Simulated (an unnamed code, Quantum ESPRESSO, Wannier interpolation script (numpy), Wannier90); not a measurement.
# Berry curvature and Hall response of Fe3Ge

How large a transverse current does the Berry curvature of Fe3Ge drive, and how does it follow the filling?

Main program and level: unnamed code; PBE, plane waves, spinors with spin–orbit coupling; Wannier interpolation.

Report form: the programs' logs are mostly left out.

## (1) The starting structure

The structure is cubic, space group Pm-3m (No. 221). The conventional cell has a = 3.661 Å, b = 3.661 Å, c = 3.661 Å, α = 90.00°, β = 90.00°, γ = 90.00°. Fe has 4 Ge at 2.59 Å and 8 Fe at 2.59 Å nearest. Nearest to Ge lie 12 Fe at 2.59 Å. Farther neighbours are not listed.

Structure file:

```cif
data_structure
_symmetry_space_group_name_H-M 'Pm-3m'
_symmetry_Int_Tables_number 221
_cell_length_a 3.6605
_cell_length_b 3.6605
_cell_length_c 3.6605
_cell_angle_alpha 90.000
_cell_angle_beta 90.000
_cell_angle_gamma 90.000
_cell_volume 49.05
loop_
_atom_site_label
_atom_site_type_symbol
_atom_site_symmetry_multiplicity
_atom_site_Wyckoff_symbol
_atom_site_fract_x
_atom_site_fract_y
_atom_site_fract_z
_atom_site_occupancy
Fe1 Fe 3 c 0.00000 0.50000 0.50000 1
Ge1 Ge 1 a 0.00000 0.00000 0.00000 1
```

The cell is taken from the Materials Project. The cell comes from a database of computed structures and need not be a phase that has been made.

## (2) The state with spin–orbit coupling

Anomalous and spin Hall currents need spin–orbit coupling here, so the states are spinors from the start. The run fixes the density and the energy scale for the windows of the Wannier step. With the coupling on, the direction of the moments lowers the symmetry and decides which components may be finite. A path through the zone is solved too, as a test for the model.

Starting order: parallel moments, majority spin along (0.00, 0.00, 1.00).

input.yaml

```yaml
crystal:
  lattice:
    - [3.66050052, 0.0, 0.0]
    - [0.0, 3.66050052, 0.0]
    - [0.0, 0.0, 3.66050052]
  atoms:
    - { symbol: Fe, position: [0.0, 0.5, 0.5], spin: 2.8, spin_axis: [0.0, 0.0, 1.0] }
    - { symbol: Fe, position: [0.5, 0.5, 0.0], spin: 2.8, spin_axis: [0.0, 0.0, 1.0] }
    - { symbol: Fe, position: [0.5, 0.0, 0.5], spin: 2.8, spin_axis: [0.0, 0.0, 1.0] }
    - { symbol: Ge, position: [0.0, 0.0, 0.0] }
kpoints:
  mp_grid: { grid: [5, 5, 5] }
  band_path:
    path:
      - [0.0, 0.0, 0.0]
      - [0.0, 0.5, 0.0]
      - [0.5, 0.5, 0.0]
      - [0.0, 0.0, 0.0]
      - [0.5, 0.5, 0.5]
      - [0.0, 0.5, 0.0]
    npoints: 15
scf:
  occupations: { method: fermi_dirac, width: 0.05 }
  n_extra_bands: 36
  max_iter: 120
hamiltonian:
  xc: pbe
  pseudopotentials: { kind: nc_fr }
magnetization:
  noncollinear: true
  spin_orbit: true
basis:
  ecutwfc: 860.0
output:
  write_bands: true
  eigenvalues: true
checkpoint:
  write: ck
```

Launch:

```bash
$ dft run input.yaml --threads 4 --pin off --max-ram 9216MiB --backend cpu --events-out ev --progress --plain --runs-dir out
```

It took 73 s on 4 threads of Arm Neoverse V1, shared host; peak memory 1.5 GiB.

Read from the output:

```
Fermi energy  : 18.37 eV
magnetization : 6.839 μB
```

Spin moment about the atom, smooth weight 0.5 Å wide by atom:

```csv
atom,x (μB),y (μB),z (μB),size
Fe1,0.00,0.00,2.26,2.26
Fe2,0.00,0.00,2.26,2.26
Fe3,0.00,0.00,2.26,2.26
Ge4,0.00,0.00,-0.06,0.06
```

The run ends ferromagnetic, in the typed pattern.

The cutoff lies under the one recommended for these potentials, to save time; total energies need not be converged at it.

## (3) The Wannier set

The dense sums are done on a tight-binding model made from this coarse mesh. The frozen window covers the Fermi energy, where the model has to be best; the outer window reaches high to give the trial orbitals states to project on.

Trial orbitals: Fe 4s, Fe 4p, Fe 3d, Ge 4s and Ge 4p (62 spinor functions). The windows are counted from the Fermi energy of the run before: outer to 46.8 eV above it, frozen to 2.0 eV.

input.yaml, the sections that differ from step 2:

```yaml
kpoints:
  mp_grid: { grid: [5, 5, 5] }
checkpoint:
  read: ck
  post_process_only: true
output:
  wannier:
    kmesh: [3, 3, 3]
    projections:
      - { species: Fe, l: s, shell: 4 }
      - { species: Fe, l: p, shell: 4 }
      - { species: Fe, l: d, shell: 3 }
      - { species: Ge, l: s, shell: 4 }
      - { species: Ge, l: p, shell: 4 }
    seedname: w
    disentanglement: { window: [5.99, 65.16], frozen_window: [5.99, 20.37] }
# crystal, scf, hamiltonian, magnetization, basis: as in step 2
```

Elapsed: 82 s, on 4 threads; peak memory 1.7 GiB; 5.3 min of CPU time.

The run warns that some states missed the solver's threshold; the test on the path below shows whether that reached the model.

The run wrote the overlaps, projections and energies for the next step.

## (4) Berry-phase sums

The Berry curvature peaks sharply where spin–orbit coupling splits states near the Fermi energy, so the sum is repeated on finer meshes, and a temperature smooths the occupation step.

A script picks the subspace from the projections, lowers the spread by a short descent, and takes spin and orbital operators from the orthonormalised projections. Pairs of states closer than 0.02 eV are damped in the spin and orbital sums (the key broadening serves the optics alone). Meshes are rounded to multiples of the Wannier mesh, and the results are averaged over the point group, which imposes its zeros and equalities. The tops of the windows are set anew from the energies on the Wannier mesh. Vectors are given as (σ_yz, σ_zx, σ_xy). The axis is that of the majority spin, which the programs print as a positive magnetization (up less down electrons); the magnetic moment of electrons points against their spin, so papers that count along it give the other sign.

berry.in

```
seed = w
model = projections
fermi_energy = 18.37402
temperature = 100
threads = 4
electrons = 28
moments = -0.000 -0.000 2.257  -0.000 -0.000 2.257  0.000 0.000 2.257  0.000 0.000 -0.063
meshes = 15 15 15  33 33 33  48 48 48
reduce_mesh = true
outer_window = 5.99 64.87
frozen_window = 5.99 20.37
subspace_iterations = 15
spread_steps = 150
start = atomic
broadening = 0.1
plane = -0.5 -0.0 -0.5  1 0 0  0 0 1
plane_points = 61
node_window = 0.2
node_mesh = 10
tight_binding_limit = true
bands_file = bands.tsv
path = 0 0 0  0 0.5 0  0.5 0.5 0  0 0 0  0.5 0.5 0.5  0 0.5 0
check_window = 1.5
```

Launch:

```bash
$ python berry.py berry.in
```

The job ended after 2.2 min (4 threads; peak memory 0.64 GiB).

The model follows the run's bands within 1.5 eV of the Fermi energy to 36 meV r.m.s. and 353 meV at worst, inside the 50 and 400 meV that were set as limits.

Wannier model against the run's bands. The electronic bands at the labelled points (eV, zero at the Fermi level of the self-consistent run; # counts the bands kept):

```csv
point,#23,#24,#25,#26,#27,#28,#29,#30
Γ,-1.21,-0.95,-0.56,-0.54,-0.52,0.29,0.30,0.33
0.47 of the way,-1.25,-0.89,-0.57,0.10,0.65,0.66,0.71,0.71
X,-1.02,-0.60,-0.53,-0.22,0.27,0.28,0.48,0.54
0.47 of the way,-1.03,-0.98,-0.63,-0.25,-0.09,0.53,0.67,0.77
M,-1.53,-0.90,-0.86,-0.10,-0.10,-0.02,0.30,0.34
0.47 of the way,-1.08,-0.98,-0.72,0.04,0.13,0.59,0.61,0.87
Γ,-1.21,-0.95,-0.56,-0.54,-0.52,0.29,0.30,0.33
0.47 of the way,-1.01,-0.99,-0.79,0.29,0.33,0.45,0.51,0.52
R,-0.82,-0.79,-0.79,-0.77,-0.75,-0.34,-0.23,0.51
0.47 of the way,-1.02,-0.98,-0.91,-0.16,0.28,0.46,0.53,0.71
X,-1.02,-0.60,-0.53,-0.22,0.27,0.28,0.48,0.54
```

The same for DFT:

```csv
point,#23,#24,#25,#26,#27,#28,#29,#30
Γ,-1.21,-0.96,-0.56,-0.54,-0.52,0.29,0.30,0.33
X,-1.03,-0.58,-0.56,-0.22,0.25,0.25,0.51,0.55
M,-1.49,-0.88,-0.83,0.02,0.03,0.04,0.33,0.35
Γ,-1.21,-0.96,-0.56,-0.54,-0.52,0.29,0.30,0.33
R,-0.84,-0.81,-0.78,-0.75,-0.70,-0.64,-0.34,0.55
X,-1.03,-0.58,-0.56,-0.22,0.25,0.25,0.51,0.55
```

On the meshes from coarse to fine the Hall conductivity along the spin axis at 100 K reads 10, -234 and 18 S/cm. The value is small, and the last step changes it by about 253.

On the meshes from coarse to fine the spin Hall component z:xy at 100 K reads -76, -93 and -80 (hbar/e) S/cm. The last step changes it by about 16 %, so the sum is not converged.

T = 100 K, mesh [48, 48, 48]. Anomalous Hall conductivity, xy against shift of the Fermi energy, zero at the neutral filling:

```csv
shift of the Fermi energy (eV),"anomalous Hall conductivity, xy (S/cm)"
-1.50,-328
-1.40,-738
-1.35,-649
-1.25,-789
-1.20,-750
-1.10,-489
-1.00,-628
-0.95,-444
-0.85,-713
-0.75,-464
-0.70,-366
-0.60,-224
-0.55,-340
-0.45,-889
-0.35,-1687
-0.30,-802
-0.20,-347
-0.10,-137
-0.05,-91.7
0.00,18.2
0.05,-259
0.10,-39.2
0.20,2.9
0.30,317
0.35,-24.3
0.45,-974
0.55,-284
0.60,-142
0.70,281
0.75,285
0.85,-457
0.95,333
1.00,-16.3
1.10,-807
1.20,-683
1.25,1484
1.35,224
1.40,-191
1.50,-70.8
```

T = 100 K, mesh [48, 48, 48]. Spin Hall conductivity, z:xy against shift of the Fermi energy, zero at the neutral filling:

```csv
shift of the Fermi energy (eV),"spin Hall conductivity, z:xy ((hbar/e) S/cm)"
-1.50,49
-1.40,-133
-1.30,-548
-1.20,-403
-1.10,-222
-1.00,-149
-0.90,-134
-0.80,-35.1
-0.65,-82.5
-0.55,-144
-0.45,-354
-0.35,-698
-0.25,-172
-0.15,-58.1
-0.05,-66.3
0.00,-79.8
0.05,-135
0.15,-99.4
0.25,80.7
0.35,-88.3
0.45,-26.8
0.55,-0.3
0.65,288
0.80,63
0.90,341
1.00,385
1.10,308
1.20,185
1.30,47.5
1.40,85.5
1.50,107
```

Sign(Ω) log10(1 + |Ω|/Å²), Ω along z of the filled states over k along [1.0, 0.0, 0.0] and k along [0.0, 0.0, 1.0].

Ten even steps from '_' (-1.39) to '@' (0.88), each cell a mean:
```
##++--__++**********++==------------==++**********==::--++##
++++--__--++********++====--------====++********++--__--++++
--==::::--++********++++==========++++++********++----::==--
..--======++++**********++++****++++**********++++======::..
++==++++++====##############****######****####====++++++==**
**++++****==####****##################********##++++**++****
****++****####********##############**********####****++****
**==++****####******####%%@@@@@@@@%%####******####****++++**
--==****##########****######****######********######****==--
++++**##############++****************++##############**++++
******##****########******##************########****##******
******##****########******####**********########****##******
++++**##############++****************++##############**++++
--==****########******######****######********######****==--
**++++****####******####%%@@@@@@@@%%####******####****++==**
****++****####********################********####****++****
****++****++####****##################********##==++**++++**
**==++**++====################**######****####====++++++--++
..::======++********************++++++********++++======--..
====::----++**********++++==========++++********++--::::==--
####--__--++********++====--------====++********++--__--**##
##**==::++**********++==------------==++**********++__--++##
```
Columns: k along [1.0, 0.0, 0.0] from -0.5 to 0.5; rows upwards: k along [0.0, 0.0, 1.0] from -0.5 to 0.5.

Touching points found near the Fermi energy:

```csv
k1,k2,k3,lower band of the model,E - EF (eV),Chern number (0: line or unresolved)
-0.4908,-0.493,-0.0594,28,-0.109,0
0.4817,-0.1004,-0.4805,29,-0.14,0
-0.3165,-0.3162,-0.3919,29,-0.192,0
-0.4816,-0.0743,-0.3836,28,-0.019,0
0.4263,0.3293,-7.00e-4,29,0.112,0
0.49,0.491,0.0939,29,-0.136,0
-0.0673,0.4917,-0.3899,28,-0.02,0
-0.3093,-0.4058,2.00e-4,29,0.144,0
-0.4009,-0.3024,-2.00e-4,29,0.16,0
-0.0836,0.495,-0.4569,29,-0.095,0
-0.4772,-0.0991,0.474,28,-0.137,0
0.1055,-0.4945,0.4866,29,-0.156,0
0.4995,0.4658,0.0978,28,-0.137,0
0.4544,0.4936,0.0978,28,-0.129,0
0.4793,-0.0241,-0.4774,28,-0.088,0
0.3112,0.4069,3.00e-4,29,0.139,0
0.0693,0.4936,0.3916,28,-0.024,0
-0.4982,0.0702,0.3915,28,-0.024,0
0.4408,-0.4347,-0.1392,28,-0.173,0
0.2865,0.2862,-0.3906,29,0.075,0
-0.4334,0.434,-0.1477,28,-0.184,0
0.0033,-0.419,-0.4272,29,0.059,0
0.4797,0.0986,-0.4846,29,-0.137,0
0.4236,0.4316,0.1472,28,-0.17,0
0.0034,-0.1336,0.0061,28,-0.125,0
-0.4257,-0.4293,-0.1481,28,-0.172,0
0.4018,-0.4851,-5.00e-4,28,-0.015,0
-0.4654,0.2045,0.2084,28,0.188,-1
0.2064,0.4918,0.2076,28,0.179,0
0.2752,-0.274,-0.2706,29,0.151,1
-0.2765,-0.2767,0.2744,29,0.132,-1
-0.4326,-0.4325,0.148,28,-0.181,0
0.1446,-0.3853,-0.2736,28,0.196,-1
-0.4538,0.4258,0.004,30,0.122,0
-0.0373,0.421,-0.4106,29,0.059,0
-0.4104,0.0417,0.4178,29,0.059,1
0.4175,-0.4602,-0.0013,30,0.137,0
```

## (5) A variant

This run tests a mistake that is easy to make.

berry.in

```
seed = w
model = projections
fermi_energy = 18.37402
temperature = 100
threads = 4
electrons = 28
moments = -0.000 -0.000 2.257  -0.000 -0.000 2.257  0.000 0.000 2.257  0.000 0.000 -0.063
meshes = 15 15 15  33 33 33
reduce_mesh = true
outer_window = 5.99 64.87
subspace_iterations = 15
spread_steps = 150
start = atomic
broadening = 0.1
frozen_window = 5.99 39.74
bands_file = bands.tsv
path = 0 0 0  0 0.5 0  0.5 0.5 0  0 0 0  0.5 0.5 0.5  0 0.5 0
check_window = 1.5
```

Launch:

```bash
$ python berry.py berry.in
```

Wall time 1.7 s (4 threads); peak memory 0.41 GiB.

The run ended with an error.

The program's message: “Error: more frozen states than functions at some k-point”

The change that led to it: frozen_window = "5.99 39.74".

Every frozen state needs a function of its own, and at some k-point this window holds more states than there are functions. The top of the frozen window has to come down.

## (6) Another try

input.yaml: that of step 3 with these lines changed.

```diff
@@ -37,2 +37,7 @@
     seedname: w
-    disentanglement: { window: [5.99, 65.16], frozen_window: [5.99, 20.37] }
+    disentanglement: { window: [5.99, 18.87], conv_tol: 1.0e-07, mix: 1.0 }
+    minimise: true
+    conv_tol: 1.0e-05
+    max_iter: 1500
+    write_tb: true
+    ahc: { kmesh: [12, 12, 12], sigma_tolerance_s_per_cm: 50.0 }
```

Launch:

```bash
$ dft run input.yaml --threads 4 --pin off --max-ram 9216MiB --backend cpu --events-out ev --progress --plain --runs-dir out
```

It took 25 s on 4 threads; peak memory 0.81 GiB.

The run ended with an error.

The program's message: “Error: output.wannier: at mesh point 0 (counted from 0) output.wannier.disentanglement.window holds 32 states for 62 functions, beside 0 of inner shells that are left out. Raise the window's top, and …”

The fault put into the input: outer window too narrow.

The subspace is picked from the outer window, which must hold at least as many states as functions at every k-point. Its top has to go up.

## (7) Results

| Property | Result |
| --- | --- |
| state | ferromagnetic |
| anomalous Hall conductivity at 100 K (yz, zx, xy) | 0, 0, 18 S/cm |
| anomalous Nernst conductivity at 100 K | 0, 0, 1.3 A/(m K), in doubt |
| spin Hall conductivity z:xy (spin:current,field) at 100 K | -80 (hbar/e) S/cm |
| Wannier functions | 62, miss along the path 36 meV r.m.s. near the Fermi energy |

What this shows: At 100 K the intrinsic Hall conductivity along the spin axis is 18 S/cm (in doubt, see below). The spin Hall conductivity z:xy is -80 (hbar/e) S/cm (in doubt, see below). In doubt: the Hall value (not converged in the mesh; on the coarsest mesh the averaging over the point group removed a part that isn't small against it), the Nernst value (not converged in the mesh; not checked against a second model) and the spin Hall value (not converged in the mesh; on the coarsest mesh the averaging over the point group removed a part that isn't small against it). A shift of the Fermi energy by ±0.1 eV moves the largest component between -259 and 18.2 S/cm, so doping, disorder or another functional can change it much. The curve is so steep there that the model's miss of 36 meV alone stands for about 60 S/cm. The curvature on the map reaches about 110 Å². The search found 5 touching points with a Chern number within 0.2 eV of the Fermi energy; their charges sum to -1, so the list is not whole. In the results only the spin Hall component with the spin along the moments is given; where spin–orbit splittings are small, it also hangs on the damping of close pairs (0.02 eV here). Only the intrinsic part is computed; wherever there are carriers, scattering adds side-jump and skew parts of either sign. The typed magnetic state was kept; it was not shown to be the lowest, and a real sample may order otherwise. The cell comes from a database of computed structures and need not be a phase that has been made.

[Logs and program files are shortened in this print: banners, set-up blocks, solver, clock and traceback lines can be left out without a mark of their own.]

[Logs are printed without paths, hosts, clocks, repeated set-up lines and the standing remarks that a program may print on its own settings, such as how far it seeks lower states.]

[Hosts, paths, dates, database ids (printed as entryN), source tags and the programs' standing remarks are cut or masked in the printed files.]

[Where a cell is said to come from a database of computed structures, the database is the Materials Project.]

[Lattice constants of own cells that a recipe calls measured were typed without a cited source.]

[This study's Quantum ESPRESSO runs used version 7.5.]
